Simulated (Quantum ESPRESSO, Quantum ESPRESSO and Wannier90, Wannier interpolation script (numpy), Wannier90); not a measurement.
## Sc: intrinsic spin Hall effect

Wanted: a Wannier model of Sc with spin–orbit coupling and its spin Hall conductivity.

Program: Quantum ESPRESSO and Wannier90. Level of theory: PBE, plane waves, spinors with spin–orbit coupling; Wannier interpolation. Results are calculated unless marked as measured.

### Step 1. The structure

The structure is hexagonal, space group P6_3/mmc (No. 194). The conventional cell has a = 3.309 Å, b = 3.309 Å, c = 5.273 Å, α = 90.00°, β = 90.00°, γ = 120.00°. Nearest to Sc lie 12 Sc at 3.26 to 3.31 Å.

The cell is taken from the Crystallography Open Database. 

### Step 2. The state with spin–orbit coupling

A spin Hall current needs spin–orbit coupling here, so the states are spinors from the start. The run fixes the density and the energy scale for the windows of the Wannier step.

scf.in

```
&control
  calculation = 'scf', prefix = 'w', outdir = './tmp', pseudo_dir = './pseudo'
/
&system
  ibrav = 0, nat = 2, ntyp = 1
  ecutwfc = 66
  occupations = 'smearing', smearing = 'fd', degauss = 0.003675
  nbnd = 55
  noncolin = .true., lspinorb = .true.
/
&electrons
  conv_thr = 1e-09, mixing_beta = 0.4, mixing_mode = 'plain', electron_maxstep = 100
/
CELL_PARAMETERS angstrom
 3.30900000 0.00000000 0.00000000
 -1.65450000 2.86567806 0.00000000
 0.00000000 0.00000000 5.27330000
ATOMIC_SPECIES
 Sc 1.0 Sc.upf
ATOMIC_POSITIONS crystal
 Sc 0.33333333 0.66666667 0.25000000
 Sc 0.66666667 0.33333333 0.75000000
K_POINTS automatic
 7 7 4 0 0 0
```

Run with:

```bash
OMP_NUM_THREADS=1 mpirun -n 4 pw.x -nk 4 -in scf.in > scf.out
```

The log of the run:

```text
[excerpt: banner, timings and solver notes left out]
Program PWSCF v.7.5 starts
     bravais-lattice index     =            0
     lattice parameter (alat)  =       6.2531  a.u.
     unit-cell volume          =     337.4452 (a.u.)^3
     number of atoms/cell      =            2
     number of atomic types    =            1
     number of electrons       =        22.00
     number of Kohn-Sham states=           55
     kinetic-energy cutoff     =      66.0000  Ry
     charge density cutoff     =     264.0000  Ry
     scf convergence threshold =      1.0E-09
     mixing beta               =       0.4000
     number of iterations used =            8  plain     mixing
     Exchange-correlation= PBE
                           (   1   4   3   4   0   0   0)
     Non magnetic calculation with spin-orbit
     celldm(1)=   6.253104  celldm(2)=   0.000000  celldm(3)=   0.000000
     celldm(4)=   0.000000  celldm(5)=   0.000000  celldm(6)=   0.000000
     crystal axes: (cart. coord. in units of alat)
               a(1) = (   1.000000   0.000000   0.000000 )
               a(2) = (  -0.500000   0.866025   0.000000 )
               a(3) = (   0.000000   0.000000   1.593623 )
     reciprocal axes: (cart. coord. in units 2 pi/alat)
               b(1) = (  1.000000  0.577350 -0.000000 )
               b(2) = (  0.000000  1.154701  0.000000 )
               b(3) = (  0.000000 -0.000000  0.627501 )
     PseudoPot. # 1 for Sc read from file:
     ./pseudo/Sc.upf
     Pseudo is Norm-conserving + core correction, Zval = 11.0
     Generated using ONCVPSP code by D. R. Hamann
     atomic species   valence    mass     pseudopotential
     Sc               11.00     1.00000     Sc( 1.00)
     24 Sym. Ops., with inversion, found (12 have fractional translation)
   Cartesian axes
     site n.     atom                  positions (alat units)
         1        Sc     tau(   1) = (  -0.0000000   0.5773503   0.3984059  )
         2        Sc     tau(   2) = (   0.5000000   0.2886751   1.1952176  )
     number of k points=    24  Fermi-Dirac smearing, width (Ry)=  0.0037
                       cart. coord. in units 2pi/alat
        k(    1) = (   0.0000000   0.0000000   0.0000000), wk =   0.0051020
        k(    2) = (   0.0000000   0.0000000   0.1568752), wk =   0.0102041
        k(    3) = (   0.0000000   0.0000000  -0.3137504), wk =   0.0051020
        k(    4) = (   0.0000000   0.1649572   0.0000000), wk =   0.0306122
        k(    5) = (   0.0000000   0.1649572   0.1568752), wk =   0.0612245
        k(    6) = (   0.0000000   0.1649572  -0.3137504), wk =   0.0306122
        k(    7) = (   0.0000000   0.3299144   0.0000000), wk =   0.0306122
[... cut ...]
   -18.8403 -18.8403 -18.8359 -18.8359 -18.7983 -18.7983 -18.7373 -18.7373
     7.8881   7.8881   8.5898   8.5898   8.6194   8.6194   8.6682   8.6682
    10.0626  10.0626  10.2354  10.2354  10.9872  10.9872  12.3460  12.3460
    12.8037  12.8037  12.8066  12.8066  13.7849  13.7849  14.7377  14.7377
    15.1588  15.1588  17.1643  17.1643  17.7050  17.7050  19.7987  19.7987
    19.9078  19.9078  19.9237  19.9237  19.9504  19.9504  28.0369
          k = 0.2857 0.4949 0.1569 (  3055 PWs)   bands (ev):
   -40.3020 -40.3020 -40.2941 -40.2941 -19.3318 -19.3318 -19.3156 -19.3156
   -18.8811 -18.8811 -18.8264 -18.8264 -18.7723 -18.7723 -18.7182 -18.7182
     8.0323   8.0323   8.5111   8.5111   8.7323   8.7323   8.9594   8.9594
     9.8499   9.8499   9.9151   9.9151  11.0214  11.0214  12.1477  12.1477
    12.4688  12.4688  12.9184  12.9184  13.9664  13.9664  14.6417  14.6417
    15.7285  15.7285  16.3449  16.3449  17.8482  17.8482  18.0921  18.0921
    20.1060  20.1060  21.9564  21.9564  22.0462  22.0462  26.3403
          k = 0.2857 0.4949-0.3138 (  3076 PWs)   bands (ev):
   -40.2981 -40.2981 -40.2981 -40.2981 -19.3377 -19.3377 -19.3221 -19.3221
   -18.8992 -18.8992 -18.8306 -18.8306 -18.7539 -18.7539 -18.7010 -18.7010
     8.3210   8.3210   8.3284   8.3284   9.1714   9.1714   9.1744   9.1744
     9.4823   9.4823   9.4827   9.4827  11.3631  11.3631  11.3792  11.3792
    12.7524  12.7524  12.7546  12.7546  14.2336  14.2336  14.2380  14.2380
    16.7493  16.7493  16.7499  16.7499  16.8533  16.8533  16.8629  16.8629
    22.2802  22.2802  22.2823  22.2823  24.5929  24.5950  24.5960
     the Fermi energy is     9.0896 ev
!    total energy              =    -193.55868567 Ry
     estimated scf accuracy    <          7.4E-10 Ry
     smearing contrib. (-TS)   =      -0.00223221 Ry
     internal energy E=F+TS    =    -193.55645346 Ry
     The total energy is F=E-TS. E is the sum of the following terms:
     one-electron contribution =     -77.14635808 Ry
     hartree contribution      =      42.40125480 Ry
     xc contribution           =     -32.33578709 Ry
     ewald contribution        =    -126.47556309 Ry
     convergence has been achieved in   7 iterations
     XML data file, charge density, pseudopotentials, collected wavefunctions
     Called by init_run:
     Called by electrons:
     Called by c_bands:
     Called by *egterg:
     Called by h_psi:
                                        0.00s GPU  (     203 calls)
     General routines
     Parallel routines
=------------------------------------------------------------------------------=
   JOB DONE.
=------------------------------------------------------------------------------=
=------------------------------------------------------------------------------=
   JOB DONE.
=------------------------------------------------------------------------------=
```

It took 25 s on 4 MPI ranks of Intel Xeon Platinum 8375C at 2.90GHz (Ice Lake), shared host; 99 s of CPU time.

Numbers from this step:

| Quantity | Value |
| --- | --- |
| Fermi energy | 9.090 eV |

The run, held to time reversal, converged; its Fermi energy lies at 9.09 eV on this program's zero.

### Step 3. States along a path

A path that lies mostly off the mesh serves as the test of the interpolation.

bands.in

```
&control
  calculation = 'bands', prefix = 'w', outdir = './tmp', pseudo_dir = './pseudo', verbosity = 'low'
/
&system
  ibrav = 0, nat = 2, ntyp = 1
  ecutwfc = 66
  occupations = 'smearing', smearing = 'fd', degauss = 0.003675
  nbnd = 55
  noncolin = .true., lspinorb = .true.
/
&electrons
  conv_thr = 1e-09, mixing_beta = 0.4, mixing_mode = 'plain', electron_maxstep = 100, diago_full_acc = .true.
/
CELL_PARAMETERS angstrom
 3.30900000 0.00000000 0.00000000
 -1.65450000 2.86567806 0.00000000
 0.00000000 0.00000000 5.27330000
ATOMIC_SPECIES
 Sc 1.0 Sc.upf
ATOMIC_POSITIONS crystal
 Sc 0.33333333 0.66666667 0.25000000
 Sc 0.66666667 0.33333333 0.75000000
K_POINTS crystal_b
6
 0.00000000 0.00000000 0.00000000 10
 0.50000000 -0.00000000 0.00000000 10
 0.33333333 0.33333333 0.00000000 10
 0.00000000 0.00000000 0.00000000 10
 0.00000000 0.00000000 0.50000000 10
 0.50000000 -0.00000000 0.50000000 10
```

Run with:

```bash
OMP_NUM_THREADS=1 mpirun -n 4 pw.x -nk 4 -in bands.in > bands.out
```

The log of the run:

```text
[excerpt: banner, timings and solver notes left out]
[banner, memory and clock lines left out]
     bravais-lattice index     =            0
     lattice parameter (alat)  =       6.2531  a.u.
     unit-cell volume          =     337.4452 (a.u.)^3
     number of atoms/cell      =            2
     number of atomic types    =            1
     number of electrons       =        22.00
     number of Kohn-Sham states=           55
     kinetic-energy cutoff     =      66.0000  Ry
     charge density cutoff     =     264.0000  Ry
     Exchange-correlation= PBE
[...]
-40.3010 -40.3010 -40.3010 -40.3010 -19.3358 -19.3358 -19.3358 -19.3358
   -18.8531 -18.8531 -18.8531 -18.8531 -18.7076 -18.7076 -18.7076 -18.7076
     7.6403   7.6403   7.6403   7.6403   9.1343   9.1343   9.1343   9.1343
    10.3272  10.3272  10.3272  10.3272  11.4822  11.4822  11.4822  11.4822
    12.9380  12.9380  12.9380  12.9380  13.0487  13.0487  13.0487  13.0487
    16.0321  16.0321  16.0321  16.0321  20.6364  20.6364  20.6364  20.6364
    20.9318  20.9318  20.9318  20.9318  23.2282  23.2282  23.2282
     XML data file, pseudopotentials, collected wavefunctions
                                        0.00s GPU  (     575 calls)
                                        0.00s GPU  (     575 calls)
```

Elapsed: 55 s, on 4 MPI ranks; 3.7 min of CPU time.

### Step 4. States on the Wannier mesh

This interface needs every point of a uniform mesh, without symmetry, and many empty states for the outer window.

nscf.in

```
&control
  calculation = 'nscf', prefix = 'w', outdir = './tmp', pseudo_dir = './pseudo', verbosity = 'low'
/
&system
  ibrav = 0, nat = 2, ntyp = 1
  ecutwfc = 66
  occupations = 'smearing', smearing = 'fd', degauss = 0.003675
  nbnd = 90
  noncolin = .true., lspinorb = .true.
  nosym = .true., noinv = .true.
/
&electrons
  conv_thr = 1e-09, mixing_beta = 0.4, mixing_mode = 'plain', electron_maxstep = 100, diago_full_acc = .true.
/
CELL_PARAMETERS angstrom
 3.30900000 0.00000000 0.00000000
 -1.65450000 2.86567806 0.00000000
 0.00000000 0.00000000 5.27330000
ATOMIC_SPECIES
 Sc 1.0 Sc.upf
ATOMIC_POSITIONS crystal
 Sc 0.33333333 0.66666667 0.25000000
 Sc 0.66666667 0.33333333 0.75000000
K_POINTS crystal
75
 0.0000000000 0.0000000000 0.0000000000 0.01333333
 0.0000000000 0.0000000000 0.3333333333 0.01333333
 0.0000000000 0.0000000000 0.6666666667 0.01333333
 ... (the rest of the uniform mesh)
```

Run with:

```bash
OMP_NUM_THREADS=1 mpirun -n 4 pw.x -nk 4 -in nscf.in > nscf.out
```

The log of the run:

```text
[excerpt: banner, timings and solver notes left out]
[banner, memory and clock lines left out]
     bravais-lattice index     =            0
     lattice parameter (alat)  =       6.2531  a.u.
     unit-cell volume          =     337.4452 (a.u.)^3
     number of atoms/cell      =            2
     number of atomic types    =            1
     number of electrons       =        22.00
     number of Kohn-Sham states=           90
     kinetic-energy cutoff     =      66.0000  Ry
     charge density cutoff     =     264.0000  Ry
[...]
26.2814  26.2814  27.2893  27.2893  28.3625  28.3625  28.5665  28.5665
    31.5772  31.5772  32.3727  32.3727  33.0599  33.0599  33.0849  33.0849
    34.8020  34.8020  36.6796  36.6796  37.0962  37.0962  38.4455  38.4455
    38.5926  38.5926  39.8462  39.8462  40.8757  40.8757  40.9603  40.9603
    41.5208  41.5208
     the Fermi energy is     9.0697 ev
     (compare with:     9.0896 eV, computed in scf)
     XML data file, pseudopotentials, collected wavefunctions
                                        0.00s GPU  (     697 calls)
                                        0.00s GPU  (     697 calls)
```

The job ended after 1.7 min (4 MPI ranks).

### Step 5. The interface to Wannier90

Overlaps between neighbouring points give spreads and the position operator; the spin matrices serve the spin current.

pw2wan.in

```
&inputpp
  outdir = './tmp', prefix = 'w', seedname = 'w'
  write_mmn = .true., write_amn = .true., write_spn = .true., spn_formatted = .true.
/
```

Run with:

```bash
OMP_NUM_THREADS=1 mpirun -n 4 pw2wannier90.x -in pw2wan.in > pw2wannier90.out
```

The log of the run:

```text
[excerpt: banner, timings and solver notes left out]
[banner, memory and clock lines left out]
     Reading nscf_save data
     ./tmp/w.save/
     IMPORTANT: XC functional enforced from input :
     Exchange-correlation= PBE
                           (   1   4   3   4   0   0   0)
     Any further DFT definition will be discarded
     Please, verify this is what you really want
     Reading collected, re-writing distributed wavefunctions
      Spin CASE ( non-collinear )
  Wannier mode is: standalone
  -----------------
  *** Reading nnkp
  -----------------
[...]
-0.000005    0.577353    0.398406  1  1  1    1.000000
[... cut ...]
  *** Compute  A projections
  Number of local k points =       75
  AMN calculated
  ---------------
  *** Compute  M
  ---------------
  Number of local k points =       75
  MMN calculated
  ------------------
  *** Compute  Spin
  ------------------
  Number of local k points =       75
  SPIN calculated
  *** Orbital terms are not computed
  *** SHC terms are not computed
  ----------------
  *** Write bands
  ----------------
  *** Plot info is not printed
  *** Parity info is not printed
  ------------
  *** Stop pp
  ------------
     Internal routines:
     Internal routines:
```

Elapsed: 33 s, on 4 MPI ranks; 2.2 min of CPU time.

### Step 6. Wannier90

The subspace is chosen for smoothness across the zone with the frozen states kept; with no localisation steps the functions are the projections of the trial orbitals on that subspace.

w.win

```
num_wann = 36
num_bands = 74
exclude_bands = 1-16
dis_win_max = 39.02
dis_froz_max = 12.09
dis_num_iter = 100
dis_conv_tol = 1e-7
dis_mix_ratio = 0.8
num_iter = 0
conv_tol = 1e-6
conv_window = 4
num_print_cycles = 50
guiding_centres = true
spinors = true
spn_formatted = true
write_u_matrices = true
begin projections
f=0.333333,0.666667,0.250000:s;p;d
f=0.666667,0.333333,0.750000:s;p;d
end projections
begin unit_cell_cart
ang
 3.30900000 0.00000000 0.00000000
 -1.65450000 2.86567806 0.00000000
 0.00000000 0.00000000 5.27330000
end unit_cell_cart
begin atoms_frac
Sc 0.33333333 0.66666667 0.25000000
Sc 0.66666667 0.33333333 0.75000000
end atoms_frac
mp_grid = 5 5 3
begin kpoints
 0.0000000000 0.0000000000 0.0000000000
 0.0000000000 0.0000000000 0.3333333333
 0.0000000000 0.0000000000 0.6666666667
 ... (the rest of the uniform mesh)
end kpoints
```

Run with:

```bash
OMP_NUM_THREADS=1 mpirun -n 4 wannier90.x w > wannier90.out
```

The log of the run:

```text
[excerpt: banners, tables of k-points and intermediate centres left out]
                                    SYSTEM
                                    ------
                              Lattice Vectors (Ang)
                    a_1     3.309000   0.000000   0.000000
                    a_2    -1.654500   2.865678   0.000000
                    a_3     0.000000   0.000000   5.273300
                   Unit Cell Volume:      50.00422  (Ang^3)
                        Reciprocal-Space Vectors (Ang^-1)
                    b_1     1.898817   1.096282  -0.000000
                    b_2     0.000000   2.192565   0.000000
                    b_3     0.000000  -0.000000   1.191509
 *----------------------------------------------------------------------------*
 |   Site       Fractional Coordinate          Cartesian Coordinate (Ang)     |
 +----------------------------------------------------------------------------+
 | sc   1   0.33333   0.66667   0.25000   |   -0.00000   1.91045   1.31832    |
 | sc   2   0.66667   0.33333   0.75000   |    1.65450   0.95523   3.95498    |
 *----------------------------------------------------------------------------*
                                ------------
                                K-POINT GRID
                                ------------
             Grid size =  5 x  5 x  3      Total points =   75
 *---------------------------------- MAIN ------------------------------------*
 |  Number of Wannier Functions               :                36             |
 |  Number of Objective Wannier Functions     :                36             |
 |  Number of input Bloch states              :                74             |
[... cut ...]
  WF centre and spread    4  ( -0.000009,  1.910457,  1.318325 )     2.69359503
  WF centre and spread    5  ( -0.000004,  1.922654,  1.318325 )     2.61171075
  WF centre and spread    6  ( -0.000004,  1.922654,  1.318325 )     2.61171074
  WF centre and spread    7  (  0.000001,  1.897409,  1.318325 )     2.61174077
  WF centre and spread    8  (  0.000001,  1.897409,  1.318325 )     2.61174077
  WF centre and spread    9  (  0.000002,  1.910451,  1.318325 )     0.99110997
  WF centre and spread   10  (  0.000002,  1.910451,  1.318325 )     0.99110997
  WF centre and spread   11  (  0.000009,  1.938483,  1.318325 )     1.03116079
  WF centre and spread   12  (  0.000009,  1.938483,  1.318325 )     1.03116079
  WF centre and spread   13  (  0.000000,  1.881980,  1.318325 )     1.03116475
  WF centre and spread   14  (  0.000000,  1.881980,  1.318325 )     1.03116475
  WF centre and spread   15  (  0.000009,  1.913377,  1.318325 )     1.03695517
  WF centre and spread   16  (  0.000009,  1.913377,  1.318325 )     1.03695517
  WF centre and spread   17  (  0.000008,  1.907518,  1.318325 )     1.03695453
  WF centre and spread   18  (  0.000008,  1.907518,  1.318325 )     1.03695453
  WF centre and spread   19  (  1.654489,  0.955232,  3.954975 )     2.45880219
  WF centre and spread   20  (  1.654489,  0.955232,  3.954975 )     2.45880219
  WF centre and spread   21  (  1.654509,  0.955221,  3.954975 )     2.69359503
  WF centre and spread   22  (  1.654509,  0.955221,  3.954975 )     2.69359503
  WF centre and spread   23  (  1.654504,  0.943024,  3.954975 )     2.61171074
  WF centre and spread   24  (  1.654504,  0.943024,  3.954975 )     2.61171074
  WF centre and spread   25  (  1.654499,  0.968269,  3.954975 )     2.61174077
  WF centre and spread   26  (  1.654499,  0.968269,  3.954975 )     2.61174077
  WF centre and spread   27  (  1.654498,  0.955227,  3.954975 )     0.99110996
  WF centre and spread   28  (  1.654498,  0.955227,  3.954975 )     0.99110996
  WF centre and spread   29  (  1.654491,  0.927195,  3.954975 )     1.03116079
  WF centre and spread   30  (  1.654491,  0.927195,  3.954975 )     1.03116079
  WF centre and spread   31  (  1.654500,  0.983698,  3.954975 )     1.03116475
  WF centre and spread   32  (  1.654500,  0.983698,  3.954975 )     1.03116475
  WF centre and spread   33  (  1.654491,  0.952301,  3.954975 )     1.03695518
  WF centre and spread   34  (  1.654491,  0.952301,  3.954975 )     1.03695518
  WF centre and spread   35  (  1.654492,  0.958160,  3.954975 )     1.03695454
  WF centre and spread   36  (  1.654492,  0.958160,  3.954975 )     1.03695454
  Sum of centres and spreads ( 29.781000, 51.582205, 94.919400 )    62.01277581
         Spreads (Ang^2)       Omega I      =    36.379209952
        ================       Omega D      =     0.020357662
                               Omega OD     =    25.613208268
    Final Spread (Ang^2)       Omega Total  =    62.012775882
 Writing checkpoint file w.chk... done
 *---------------------------------------------------------------------------*
 |                               PLOTTING                                    |
 *---------------------------------------------------------------------------*
 *===========================================================================*
 *===========================================================================*
 All done: wannier90 exiting
```

Numbers from this step:

```
gauge-invariant spread : 36.38 Å²
diagonal spread        : 0.02036 Å²
off-diagonal spread    : 25.61 Å²
total spread           : 62.01 Å²
```

(Continued in part 2 of 2.)

[Logs and program files are shortened in this print: banners, set-up blocks, solver, clock and traceback lines can be left out without a mark of their own.]

[Logs are printed without paths, hosts, clocks, repeated set-up lines and the standing remarks that a program may print on its own settings, such as how far it seeks lower states.]

[Hosts, paths, dates, database ids (printed as entryN), source tags and the programs' standing remarks are cut or masked in the printed files.]

[Where a cell is said to come from a database of computed structures, the database is the Materials Project.]

[Lattice constants of own cells that a recipe calls measured were typed without a cited source.]
